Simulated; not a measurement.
Wanted: a large anisotropy of ε∞ with the onset over 2 eV, as computed with an electronic-structure code, PBE, independent particles, with spin-orbit coupling.

**Question.** Which candidate fits best?
A. SrO (Fm-3m)
B. LiBr (Fm-3m)
C. KF (Fm-3m)
D. CdF2 (Fm-3m)
E. La2O3 (P-3m1)

**Answer.** E. La2O3: onset 4.07 eV, n(1550 nm) = 2.25, ε∞ 5.00/4.91; LiBr: onset 4.78 eV, n(1550 nm) = 1.94, ε∞ 3.74; SrO: onset 3.35 eV, n(1550 nm) = 2.00, ε∞ 3.95; CdF2: onset 3.84 eV, n(1550 nm) = 1.72, ε∞ 2.95; KF: onset 6.17 eV, n(1550 nm) = 1.45, ε∞ 2.11. Onset means α over 10⁴ cm⁻¹ along the first axis, or the direct gap if that lies higher, at a semilocal gap, which is as a rule too small; an indirect gap lets a real crystal absorb weakly lower down.

Measured cost of this study's runs, whether or not they are used above (cutoff 420 eV), on shared hosts:

| run | level | formula | atoms | k-mesh | dense mesh | hardware | wall time |
| --- | --- | --- | --- | --- | --- | --- | --- |
| SCF and bands | PBE | La2O3 | 5 | 7×7×4 | – | 4 threads of Arm Neoverse V1 | 2.6 s |
| SCF and optical response | PBE, spin-orbit | La2O3 | 5 | 7×7×4 | 6×6×4 | 4 threads of Arm Neoverse V1 | 5.6 min |
| SCF and bands | PBE | LiBr | 2 | 7×7×7 | – | 4 threads of Intel Xeon Platinum 8259CL at 2.50GHz (Skylake/Cascade Lake) | 5.5 s |
| SCF and optical response | PBE, spin-orbit | LiBr | 2 | 7×7×7 | 8×8×8 | 4 threads of Intel Xeon Platinum 8259CL at 2.50GHz (Skylake/Cascade Lake) | 11 s |
| SCF and bands | PBE | SrO | 2 | 8×8×8 | – | 4 threads of Intel Xeon Platinum 8488C (Sapphire Rapids) | 0.47 s |
| SCF and optical response | PBE, spin-orbit | SrO | 2 | 8×8×8 | 10×10×10 | 4 threads of Intel Xeon Platinum 8488C (Sapphire Rapids) | 17 s |
| SCF and bands | PBE | CdF2 | 3 | 7×7×7 | – | 4 threads of Intel Xeon 6975P-C (Granite Rapids) | 0.46 s |
| SCF and optical response | PBE, spin-orbit | CdF2 | 3 | 7×7×7 | 8×8×8 | 4 threads of Intel Xeon 6975P-C (Granite Rapids) | 16 s |
| SCF and bands | PBE | KF | 2 | 7×7×7 | – | 2 threads of Intel Xeon Platinum 8488C (Sapphire Rapids) | 1.5 s |
| SCF and optical response | PBE, spin-orbit | KF | 2 | 7×7×7 | 10×10×10 | 2 threads of Intel Xeon Platinum 8488C (Sapphire Rapids) | 29 s |
